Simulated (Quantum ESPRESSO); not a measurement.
# Carriers in GaN, part 2 of 5

Aim: where do the bands of GaN have their extrema, how heavy are electrons and holes, and what Seebeck coefficient follows?

Quantum ESPRESSO 7.5; DFT LDA, scalar-relativistic, plane waves, PseudoDojo norm-conserving pseudopotentials.

So far, gap on the ground-state mesh (eV): step 2 (a first look on a coarse mesh) 1.77.

## 3. Relaxation

Band edges move by tens of meV for each per cent of volume, so cell and ions are relaxed before anything is read from the bands.

File relax.in:

```
&CONTROL
  calculation   = 'vc-relax'
  prefix        = 'x'
  outdir        = './tmp'
  pseudo_dir    = './pseudo'
  tprnfor       = .true.
  tstress       = .true.
  forc_conv_thr = 2.0d-05
  etot_conv_thr = 1.0d-07
  nstep         = 40
/
&SYSTEM
  ibrav       = 0
  nat         = 2
  ntyp        = 2
  ecutwfc     = 84.0
  occupations = 'fixed'
  nbnd        = 11
/
&ELECTRONS
  conv_thr         = 1.0d-11
  mixing_beta      = 0.7
  electron_maxstep = 100
/
&IONS
/
&CELL
  press_conv_thr = 0.1
/
ATOMIC_SPECIES
 Ga     69.7230  Ga.upf
 N      14.0070  N.upf
CELL_PARAMETERS angstrom
     0.000000000    2.253501000    2.253501000
     2.253501000    0.000000000    2.253501000
     2.253501000    2.253501000    0.000000000
ATOMIC_POSITIONS crystal
 Ga     0.000000000   0.000000000   0.000000000
 N      0.750000000   0.750000000   0.750000000
K_POINTS automatic
 10 10 10 0 0 0
```

Run with:

```
$ OMP_NUM_THREADS=1 mpirun -n 4 pw.x -nk 4 -in relax.in > relax.out
```

What it wrote:

```text
[banner, memory and clock lines left out]
Program PWSCF v.7.5

     Message from routine setup:
     using ibrav=0 with symmetry is DISCOURAGED, use correct ibrav instead

     G-vector sticks info

     bravais-lattice index     =            0
     lattice parameter (alat)  =       6.0224  a.u.
     unit-cell volume          =     154.4542 (a.u.)^3
     number of atoms/cell      =            2
     number of atomic types    =            2
     number of electrons       =        18.00
     number of Kohn-Sham states=           11
     kinetic-energy cutoff     =      84.0000  Ry
     charge density cutoff     =     336.0000  Ry
     scf convergence threshold =      1.0E-11
     mixing beta               =       0.7000
     number of iterations used =            8  plain     mixing
     energy convergence thresh.=      1.0E-07
     force convergence thresh. =      2.0E-05
     press convergence thresh. =      1.0E-01
     Exchange-correlation= SLA  PW   NOGX NOGC
                           (   1   4   0   0   0   0   0)
     nstep                     =           40

     celldm(1)=   6.022428  celldm(2)=   0.000000  celldm(3)=   0.000000
     celldm(4)=   0.000000  celldm(5)=   0.000000  celldm(6)=   0.000000

     crystal axes: (cart. coord. in units of alat)
               a(1) = (   0.000000   0.707107   0.707107 )
               a(2) = (   0.707107   0.000000   0.707107 )
               a(3) = (   0.707107   0.707107   0.000000 )

     reciprocal axes: (cart. coord. in units 2 pi/alat)
               b(1) = ( -0.707107  0.707107  0.707107 )
               b(2) = (  0.707107 -0.707107  0.707107 )
               b(3) = (  0.707107  0.707107 -0.707107 )

     PseudoPot. # 1 for Ga read from file:
     ./pseudo/Ga.upf
     Pseudo is Norm-conserving + core correction, Zval = 13.0
     Using radial grid of 1858 points,  6 beta functions with:
                l(1) =   0
                l(2) =   0
                l(3) =   1
                l(4) =   1
                l(5) =   2
                l(6) =   2

     PseudoPot. # 2 for N  read from file:
     ./pseudo/N.upf
     Pseudo is Norm-conserving + core correction, Zval =  5.0
     Using radial grid of 1058 points,  4 beta functions with:
                l(1) =   0
                l(2) =   0
                l(3) =   1
                l(4) =   1

     atomic species   valence    mass     pseudopotential
     Ga               13.00    69.72300     Ga( 1.00)
     N                 5.00    14.00700     N ( 1.00)

     24 Sym. Ops. (no inversion) found

   Cartesian axes

     site n.     atom                  positions (alat units)
         1        Ga     tau(   1) = (   0.0000000   0.0000000   0.0000000  )
         2        N      tau(   2) = (   1.0606602   1.0606602   1.0606602  )

     number of k points=    47
                       cart. coord. in units 2pi/alat
        k(    1) = (   0.0000000   0.0000000   0.0000000), wk =   0.0020000
        k(    2) = (   0.0707107   0.0707107  -0.0707107), wk =   0.0160000
        k(    3) = (   0.1414214   0.1414214  -0.1414214), wk =   0.0160000
        k(    4) = (   0.2121320   0.2121320  -0.2121320), wk =   0.0160000
        k(    5) = (   0.2828427   0.2828427  -0.2828427), wk =   0.0160000
        k(    6) = (  -0.3535534  -0.3535534   0.3535534), wk =   0.0080000
        k(    7) = (   0.1414214  -0.0000000   0.0000000), wk =   0.0120000
        k(    8) = (   0.2121320   0.0707107  -0.0707107), wk =   0.0480000
        k(    9) = (   0.2828427   0.1414214  -0.1414214), wk =   0.0480000
        k(   10) = (   0.3535534   0.2121320  -0.2121320), wk =   0.0480000
        k(   11) = (  -0.2828427  -0.4242641   0.4242641), wk =   0.0480000
        k(   12) = (  -0.2121320  -0.3535534   0.3535534), wk =   0.0480000
        k(   13) = (  -0.1414214  -0.2828427   0.2828427), wk =   0.0480000
        k(   14) = (  -0.0707107  -0.2121320   0.2121320), wk =   0.0480000
        k(   15) = (   0.0000000  -0.1414214   0.1414214), wk =   0.0240000
        k(   16) = (   0.2828427  -0.0000000   0.0000000), wk =   0.0120000
[...]
Dense  grid:    16145 G-vectors     FFT dimensions: (  36,  36,  36)

     Initial potential from superposition of free atoms

     starting charge      17.9979, renormalised to      18.0000
     Starting wfcs are   13 randomized atomic wfcs

     per-process dynamical memory:    17.2 Mb

     Self-consistent Calculation

     iteration #  1     ecut=    84.00 Ry     beta= 0.70
     Davidson diagonalization with overlap
     ethr =  1.00E-02,  avg # of iterations =  3.0

     total energy              =    -173.31045976 Ry
     estimated scf accuracy    <       0.50112108 Ry

     iteration #  2     ecut=    84.00 Ry     beta= 0.70
     Davidson diagonalization with overlap
     ethr =  2.78E-03,  avg # of iterations =  2.7

     total energy              =    -173.45932682 Ry
     estimated scf accuracy    <       0.50621067 Ry

     iteration #  3     ecut=    84.00 Ry     beta= 0.70
     Davidson diagonalization with overlap
     ethr =  2.78E-03,  avg # of iterations =  2.0

     negative rho (up, down):  5.474E-07 0.000E+00

     total energy              =    -173.54501020 Ry
     estimated scf accuracy    <       0.00369356 Ry

     iteration #  4     ecut=    84.00 Ry     beta= 0.70
     Davidson diagonalization with overlap
     ethr =  2.05E-05,  avg # of iterations =  5.4

     total energy              =    -173.54763299 Ry
     estimated scf accuracy    <       0.00681751 Ry

     iteration #  5     ecut=    84.00 Ry     beta= 0.70
     Davidson diagonalization with overlap
     ethr =  2.05E-05,  avg # of iterations =  2.0

     total energy              =    -173.54808398 Ry
     estimated scf accuracy    <       0.00054442 Ry

     iteration #  6     ecut=    84.00 Ry     beta= 0.70
     Davidson diagonalization with overlap
     ethr =  3.02E-06,  avg # of iterations =  2.1

     total energy              =    -173.54815849 Ry
     estimated scf accuracy    <       0.00003198 Ry

     iteration #  7     ecut=    84.00 Ry     beta= 0.70
     Davidson diagonalization with overlap
     ethr =  1.78E-07,  avg # of iterations =  3.1

     total energy              =    -173.54816364 Ry
     estimated scf accuracy    <       0.00000383 Ry

     iteration #  8     ecut=    84.00 Ry     beta= 0.70
     Davidson diagonalization with overlap
     ethr =  2.13E-08,  avg # of iterations =  2.3

     total energy              =    -173.54816464 Ry
     estimated scf accuracy    <       0.00000010 Ry

     iteration #  9     ecut=    84.00 Ry     beta= 0.70
     Davidson diagonalization with overlap
[...]
l(6) =   2

     PseudoPot. # 2 for N  read from file:
     ./pseudo/N.upf
     Pseudo is Norm-conserving + core correction, Zval =  5.0
     Using radial grid of 1058 points,  4 beta functions with:
                l(1) =   0
                l(2) =   0
                l(3) =   1
                l(4) =   1

     atomic species   valence    mass     pseudopotential
     Ga               13.00    69.72300     Ga( 1.00)
     N                 5.00    14.00700     N ( 1.00)

     24 Sym. Ops. (no inversion) found

   Cartesian axes

     site n.     atom                  positions (alat units)
         1        Ga     tau(   1) = (  -0.0000000   0.0000000   0.0000000  )
         2        N      tau(   2) = (   1.0479610   1.0479610   1.0479610  )

     number of k points=    47
                       cart. coord. in units 2pi/alat
[...]
k(   40) = (   0.0000000  -0.2862702   0.4294053), wk =   0.0480000
        k(   41) = (  -0.1431351  -0.5725404   0.7156755), wk =   0.0480000
        k(   42) = (  -0.0715676  -0.5009729   0.6441080), wk =   0.0960000
        k(   43) = (  -0.0000000  -0.4294053   0.5725404), wk =   0.0480000
        k(   44) = (  -0.7156755   0.1431351   0.0000000), wk =   0.0240000
        k(   45) = (  -0.1431351  -0.4294053   0.7156755), wk =   0.0480000
        k(   46) = (  -0.0715676  -0.3578378   0.6441080), wk =   0.0480000
        k(   47) = (  -0.7156755   0.2862702  -0.0000000), wk =   0.0240000

     Dense  grid:    15473 G-vectors     FFT dimensions: (  36,  36,  36)

     Initial potential from superposition of free atoms

     starting charge      17.9979, renormalised to      18.0000
     Starting wfcs are   13 randomized atomic wfcs

     per-process dynamical memory:    17.9 Mb

     Self-consistent Calculation

[...]
negative rho (up, down):  3.914E-07 0.000E+00

[...]
total energy              =    -173.54946343 Ry
[...]
iteration #  9     ecut=    84.00 Ry     beta= 0.70
     Davidson diagonalization with overlap
     ethr =  2.97E-09,  avg # of iterations =  2.1

     total energy              =    -173.54946359 Ry
     estimated scf accuracy    <       0.00000002 Ry

     iteration # 10     ecut=    84.00 Ry     beta= 0.70
     Davidson diagonalization with overlap
     ethr =  9.88E-11,  avg # of iterations =  2.3

     total energy              =    -173.54946359 Ry
     estimated scf accuracy    <          3.4E-09 Ry

     iteration # 11     ecut=    84.00 Ry     beta= 0.70
     Davidson diagonalization with overlap
     ethr =  1.88E-11,  avg # of iterations =  2.0

     total energy              =    -173.54946359 Ry
     estimated scf accuracy    <          1.0E-09 Ry

     iteration # 12     ecut=    84.00 Ry     beta= 0.70
     Davidson diagonalization with overlap
     ethr =  5.68E-12,  avg # of iterations =  2.1

     total energy              =    -173.54946359 Ry
     estimated scf accuracy    <          2.4E-11 Ry

     iteration # 13     ecut=    84.00 Ry     beta= 0.70
     Davidson diagonalization with overlap
     ethr =  1.34E-13,  avg # of iterations =  2.8

     total energy              =    -173.54946359 Ry
     estimated scf accuracy    <          8.2E-12 Ry

     iteration # 14     ecut=    84.00 Ry     beta= 0.70
     Davidson diagonalization with overlap
     ethr =  1.00E-13,  avg # of iterations =  2.0

     total energy              =    -173.54946359 Ry
     estimated scf accuracy    <          2.2E-12 Ry

     iteration # 15     ecut=    84.00 Ry     beta= 0.70
     Davidson diagonalization with overlap
     ethr =  1.00E-13,  avg # of iterations =  1.0

     total energy              =    -173.54946359 Ry
     estimated scf accuracy    <          1.5E-12 Ry

     iteration # 16     ecut=    84.00 Ry     beta= 0.70
     Davidson diagonalization with overlap
     ethr =  1.00E-13,  avg # of iterations =  1.0

     End of self-consistent calculation

          k = 0.0000 0.0000 0.0000 (  1917 PWs)   bands (ev):

[...]
k = 0.2863 0.1431-0.1431 (  1944 PWs)   bands (ev):

[...]
k = 0.3578 0.2147-0.2147 (  1935 PWs)   bands (ev):

[...]
k = 0.0000-0.1431 0.1431 (  1945 PWs)   bands (ev):

[...]
k = 0.2863 0.0000-0.0000 (  1956 PWs)   bands (ev):

[...]
k = 0.3578 0.0716-0.0716 (  1946 PWs)   bands (ev):

[...]
k = 0.4294 0.1431-0.1431 (  1936 PWs)   bands (ev):

[...]
k = 0.0000-0.2863 0.2863 (  1939 PWs)   bands (ev):

[...]
k = 0.4294-0.0000 0.0000 (  1956 PWs)   bands (ev):

[...]
k = 0.5010 0.0716-0.0716 (  1945 PWs)   bands (ev):

[...]
k = 0.5725 0.0000-0.0000 (  1944 PWs)   bands (ev):

[...]
k = 0.2863 0.1431 0.0000 (  1943 PWs)   bands (ev):

[...]
k = 0.3578 0.2147-0.0716 (  1935 PWs)   bands (ev):

[...]
k = 0.4294 0.1431 0.0000 (  1938 PWs)   bands (ev):

[...]
k =-0.2147-0.5010 0.6441 (  1936 PWs)   bands (ev):

[...]
k =-0.1431-0.4294 0.5725 (  1940 PWs)   bands (ev):

[...]
k =-0.0716-0.3578 0.5010 (  1932 PWs)   bands (ev):

[...]
k = 0.0000-0.2863 0.4294 (  1936 PWs)   bands (ev):

    -4.3091  -2.7537  -2.7061  -2.5768  -2.5044  -1.3549   5.3653   7.4246
     9.3529  17.3884  18.3990

          k =-0.1431-0.5725 0.7157 (  1945 PWs)   bands (ev):

    -4.2250  -2.7492  -2.6312  -2.5708  -2.4597  -0.9647   5.0888   7.7433
     8.0636  15.3071  18.2103

          k =-0.0716-0.5010 0.6441 (  1932 PWs)   bands (ev):

    -4.1978  -2.7442  -2.6404  -2.5528  -2.4761  -0.5021   4.7638   6.8736
     7.9687  15.9016  18.7402

          k =-0.0000-0.4294 0.5725 (  1921 PWs)   bands (ev):

    -4.2022  -2.7446  -2.6481  -2.5523  -2.5031  -0.4253   4.7840   6.3222
     8.3150  16.6658  18.9518

          k =-0.7157 0.1431 0.0000 (  1948 PWs)   bands (ev):

    -4.1897  -2.7683  -2.5937  -2.5388  -2.4579  -0.4944   4.5824   7.5751
     7.6159  14.9682  18.1221

          k =-0.1431-0.4294 0.7157 (  1928 PWs)   bands (ev):

    -4.2142  -2.7256  -2.6865  -2.5497  -2.4956  -0.6384   4.9095   6.8878
     8.0480  16.9325  18.9450

          k =-0.0716-0.3578 0.6441 (  1932 PWs)   bands (ev):

    -4.1968  -2.7299  -2.6754  -2.5317  -2.5091  -0.3866   4.7932   6.6287
     7.7321  17.1305  19.0823

          k =-0.7157 0.2863-0.0000 (  1922 PWs)   bands (ev):

    -4.1860  -2.7267  -2.6708  -2.5278  -2.4963  -0.3140   4.8451   7.0295
     7.0400  16.6392  19.2002

     highest occupied, lowest unoccupied level (ev):    10.8148   12.8241

!    total energy              =    -173.54946359 Ry
     estimated scf accuracy    <          2.1E-14 Ry

     The total energy is the sum of the following terms:
     one-electron contribution =     -50.92797030 Ry
     hartree contribution      =      42.84189641 Ry
     xc contribution           =     -47.37523183 Ry
     ewald contribution        =    -118.08815787 Ry

     convergence has been achieved in  16 iterations

     Forces acting on atoms (cartesian axes, Ry/au):

     atom    1 type  1   force =     0.00000000    0.00000000    0.00000000
     atom    2 type  2   force =    -0.00000000    0.00000000   -0.00000000

     Total force =     0.000000     Total SCF correction =     0.000000

     Computing stress (Cartesian axis) and pressure

          total   stress  (Ry/bohr**3)                   (kbar)     P=       -0.06
  -0.00000042  -0.00000000   0.00000000           -0.06       -0.00        0.00
  -0.00000000  -0.00000042  -0.00000000           -0.00       -0.06       -0.00
   0.00000000  -0.00000000  -0.00000042            0.00       -0.00       -0.06

     XML data file, charge density, pseudopotentials, collected wavefunctions
```

Elapsed: 25 s, on 4 MPI ranks of Arm Neoverse V1, shared host; peak memory 0.08 GiB; 1.7 min of CPU time.

The steps of the relaxation:

| step | energy less that of the first step (eV) | largest force (eV/Å) | volume (Å³) |
| --- | --- | --- | --- |
| 1 | 0.0000 | 0.0000 | 22.89 |
| 2 | -0.0177 | 0.0000 | 22.11 |
| 3 | -0.0177 | 0.0000 | 22.07 |
| 4 | -0.0177 | 0.0000 | 22.08 |
| 5 | -0.0177 | 0.0000 | 22.08 |

| conventional cell, symmetrised | before | after | change |
| --- | --- | --- | --- |
| a (Å) | 4.507 | 4.453 | -1.2 % |
| b (Å) | 4.507 | 4.453 | -1.2 % |
| c (Å) | 4.507 | 4.453 | -1.2 % |
| volume (Å³/atom) | 11.44 | 11.04 | -3.5 % |

The relaxed structure:

```
Ga N
1.0
     0.00000    2.22652    2.22652
     2.22652    0.00000    2.22652
     2.22652    2.22652    0.00000
Ga N
1 1
Direct
  0.00000 0.00000 0.00000
  0.75000 0.75000 0.75000
```

This step gave:

| Quantity | Value |
| --- | --- |
| free energy | -2361.2607 eV |
| energy per atom | -1180.6304 eV |
| volume per atom | 11.04 Å³ |
| pressure | -0.006000 GPa |
| gap on the ground-state mesh | 2.009 eV |

The cell shrank by 3.5 % in volume.

[end of part 2 of 5]

[Launcher and loader lines and one remark on files are left out of these logs.]

[Logs are printed without paths, hosts, clocks, repeated set-up lines and the standing remarks that a program may print on its own settings, such as how far it seeks lower states.]

[Hosts, paths, dates, database ids (printed as entryN), source tags and the programs' standing remarks are cut or masked in the printed files.]
